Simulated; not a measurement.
# CaNi5: which magnetic order is lowest, part 2 of 2

Aim: find out whether CaNi5 carries moments, and which collinear order costs least.

Plane-wave spin-polarised DFT; first run at PBE; each input names its own settings.

So far. Step 4 (Run 3 (antiferro q=(0,1/2,0) +−+−−++−−+)): The run ends non-magnetic by the rule used here (no moment over 0.15 μB; the largest is 0.000), 1.83 meV an atom above the first run in free energy. Step 5 (Start 4: antiferro q=(0,1/2,0) +−+−+−−+−+): The run ends non-magnetic by the rule used here (no moment over 0.15 μB; the largest is 0.000), 1.83 meV an atom above the first run in free energy.

### 6. Order 5, typed as antiferro q=(0,1/2,0) +−+−+−−++−

Level of this step: PBE; plane-wave spin-polarised DFT, collinear, default PAW files, self-consistent single point.

The density is converged from the given moments; the state reached depends on that start.

This order needs a doubled cell of 12 atoms.

input.yaml reads:

```yaml
crystal:
  lattice:
    - [4.8749353285, 0.0, 0.0]
    - [-4.8749353286, 8.4436356726, 0.0]
    - [0.0, 0.0, 3.89506798]
  atoms:
    - { symbol: Ca, position: [0.0, 0.0, 0.0] }
    - { symbol: Ca, position: [0.0, 0.5, 0.0] }
    - { symbol: Ni, position: [0.5, 0.0, 0.5], spin: 1.0 }
    - { symbol: Ni, position: [0.5, 0.5, 0.5], spin: -1.0 }
    - { symbol: Ni, position: [0.5, 0.25, 0.5], spin: 1.0 }
    - { symbol: Ni, position: [0.5, 0.75, 0.5], spin: -1.0 }
    - { symbol: Ni, position: [0.0, 0.25, 0.5], spin: 1.0 }
    - { symbol: Ni, position: [0.0, 0.75, 0.5], spin: -1.0 }
    - { symbol: Ni, position: [0.33333333, 0.333333335, 0.0], spin: -1.0 }
    - { symbol: Ni, position: [0.33333333, 0.833333335, 0.0], spin: 1.0 }
    - { symbol: Ni, position: [0.66666667, 0.166666665, 0.0], spin: 1.0 }
    - { symbol: Ni, position: [0.66666667, 0.666666665, 0.0], spin: -1.0 }
magnetization:
  spin_polarized: true
kpoints:
  mp_grid: { grid: [8, 4, 10] }
hamiltonian:
  xc: pbe
scf:
  occupations: { method: fermi_dirac, width: 0.1 }
  lower_state_search: "off"
checkpoint:
  write: ground.run
  compress: false
  write_wavefunctions: false
  write_every: 100000
```

Command:

```sh
dft run input.yaml --threads 4 --pin off --max-ram 8192MiB --backend cpu --events-out ev --progress --plain --runs-dir out
```

Numbers of over 12 decimals in the logs are rounded to 6 here.

Output:

```text
[...]
Crystal: 12 atoms, lattice volume = 160.329 Å³
Basis set: ecut = 420 eV, 3145 PW (Γ)
Bands: 126, of which v1, the nominal top of the filled ones, is band 100 counted from 1 (99 counted from 0)
Symmetry: 4 space group operations
[...]
k-points: 78 of 320 (time reversal used)
[...]
Starting moments: Σ|m| = 10 μB on 10 of 12 sites
[...]
Free energy (F): -62032.386889 eV
[...]
Internal energy: -62031.811017 eV  (E = F + TS)
E sigma→0 (E₀):  -62032.098953 eV
Entropy (-TS):   -0.575872 eV (-47.989 meV/atom)
Fermi energy:    14.706288 eV
[...]
[key lines of the parts left out:]
SCF converged after 39 iterations
Magnetization: 0.0000 μB (100.0000 up, 100.0000 down)
```

It took 63 s on 4 threads of Intel Xeon 6975P-C (Granite Rapids), shared host; peak memory 1.9 GiB; 4.1 min of CPU time.

The run ends non-magnetic by the rule used here (no moment over 0.15 μB; the largest is 0.000), 1.83 meV an atom above the first run in free energy.

### 7. Run 6 (antiferro q=(0,1/2,1/2) +−+−+−+−−+)

This order needs a doubled cell of 12 atoms.

This run holds the same structure in another cell (c 3.895 → 6.240 Å, α 90.0 → 38.6°, β 90.0 → 113.0°).

input.yaml, the sections that differ from step 6:

```yaml
crystal:
  lattice:
    - [4.8749353285, 0.0, 0.0]
    - [-4.8749353286, 8.4436356726, 0.0]
    - [-2.4374676643, 4.2218178363, 3.89506798]
  atoms:
    - { symbol: Ca, position: [0.0, 0.0, 0.0] }
    - { symbol: Ca, position: [0.0, 0.5, 0.0] }
    - { symbol: Ni, position: [0.5, 0.75, 0.5], spin: 1.0 }
    - { symbol: Ni, position: [0.5, 0.25, 0.5], spin: -1.0 }
    - { symbol: Ni, position: [0.5, 0.0, 0.5], spin: 1.0 }
    - { symbol: Ni, position: [0.5, 0.5, 0.5], spin: -1.0 }
    - { symbol: Ni, position: [0.0, 0.0, 0.5], spin: 1.0 }
    - { symbol: Ni, position: [0.0, 0.5, 0.5], spin: -1.0 }
    - { symbol: Ni, position: [0.33333333, 0.333333335, 0.0], spin: 1.0 }
    - { symbol: Ni, position: [0.33333333, 0.833333335, 0.0], spin: -1.0 }
    - { symbol: Ni, position: [0.66666667, 0.166666665, 0.0], spin: -1.0 }
    - { symbol: Ni, position: [0.66666667, 0.666666665, 0.0], spin: 1.0 }
kpoints:
  mp_grid: { grid: [9, 9, 9] }
# magnetization, hamiltonian, scf, checkpoint: as in step 6
```

Output:

```text
[...]
Crystal: 12 atoms, lattice volume = 160.329 Å³
Basis set: ecut = 420 eV, 3131 PW (Γ)
Bands: 126, of which v1, the nominal top of the filled ones, is band 100 counted from 1 (99 counted from 0)
Symmetry: 2 space group operations
[...]
k-points: 205 of 729 (time reversal used)
[...]
Starting moments: Σ|m| = 10 μB on 10 of 12 sites
[...]
Free energy (F): -62032.384621 eV
[...]
Internal energy: -62031.808570 eV  (E = F + TS)
E sigma→0 (E₀):  -62032.096595 eV
Entropy (-TS):   -0.576051 eV (-48.004 meV/atom)
Fermi energy:    14.708320 eV
[...]
[key lines of the parts left out:]
SCF converged after 32 iterations
Magnetization: 0.0000 μB (100.0000 up, 100.0000 down)
```

Elapsed: 2.4 min, on 4 threads; peak memory 4.1 GiB.

The run ends non-magnetic by the rule used here (no moment over 0.15 μB; the largest is 0.000), 2.02 meV an atom above the first run in free energy.

### 8. Energies of the orders

Lowest of the starts tried; no proof of the ground state; «order kept» is no where a typed moment turned over or fell under 0.15 μB. Ranking, by row:

| typed order | final state | order kept | energy over the lowest (meV an atom) | energy (meV a magnetic atom) | largest moment (μB) | net moment (μB a cell) | atoms |
| --- | --- | --- | --- | --- | --- | --- | --- |
| ferri +++-- | ferromagnetic | no | 0 | 0 | 0.409 | 1.78 | 6 |
| ferro +++++ | ferromagnetic | yes | 0 | 0 | 0.409 | 1.78 | 6 |
| antiferro q=(0,1/2,0) +-+--++--+ | non-magnetic | no | 1.834 | 2.201 | 0 | 0 | 12 |
| antiferro q=(0,1/2,0) +-+-+--++- | non-magnetic | no | 1.834 | 2.201 | 0 | 0 | 12 |
| antiferro q=(0,1/2,0) +-+-+--+-+ | non-magnetic | no | 1.834 | 2.201 | 0 | 0 | 12 |
| antiferro q=(0,1/2,1/2) +-+-+-+--+ | non-magnetic | no | 2.023 | 2.428 | 0 | 0 | 12 |

### 9. Outcome

```yaml
lowest_state_found: ferromagnetic (typed ferri +++−−)
largest_site_moment_in_that_state: 0.409 μB
net_moment_a_cell_in_that_state: 1.78 μB
next_state: non-magnetic, 2.20 meV a magnetic atom higher
```

In words: Of the runs that finished, the ferromagnetic state from the start «ferri +++−−» lies lowest, with moments up to 0.409 μB, 2.2 meV a magnetic atom below the next, a non-magnetic state. That difference is the free energy gained by forming the moments at this smearing; at zero width it is larger. 5 of 6 starts lost or turned typed moments, so their energies belong to the state reached, not the one typed. These are free energies at a smearing of 0.1 eV.

**Limits.** The k meshes of the cells are not all equivalent, which blurs small differences. Only free energies at a smearing of 0.1 eV are compared; with states at the Fermi level the differences shift at zero width. Only the starts of this study were tried; further patterns, canted and longer-period orders are not in the ranking. The cell is a computed entry of a database, at its computed volume; whether it is the phase that this substance takes at low temperature was not checked, so the results belong to this structure alone. The program's own search for lower states was off in the run that this rests on.

[Logs and program files are shortened in this print: banners, set-up blocks, solver, clock and traceback lines can be left out without a mark of their own.]

[Logs are printed without paths, hosts, clocks, repeated set-up lines and the standing remarks that a program may print on its own settings, such as how far it seeks lower states.]

[Hosts, paths, dates, database ids (printed as entryN), source tags and the programs' standing remarks are cut or masked in the printed files.]

[Where a cell is said to come from a database of computed structures, the database is the Materials Project.]
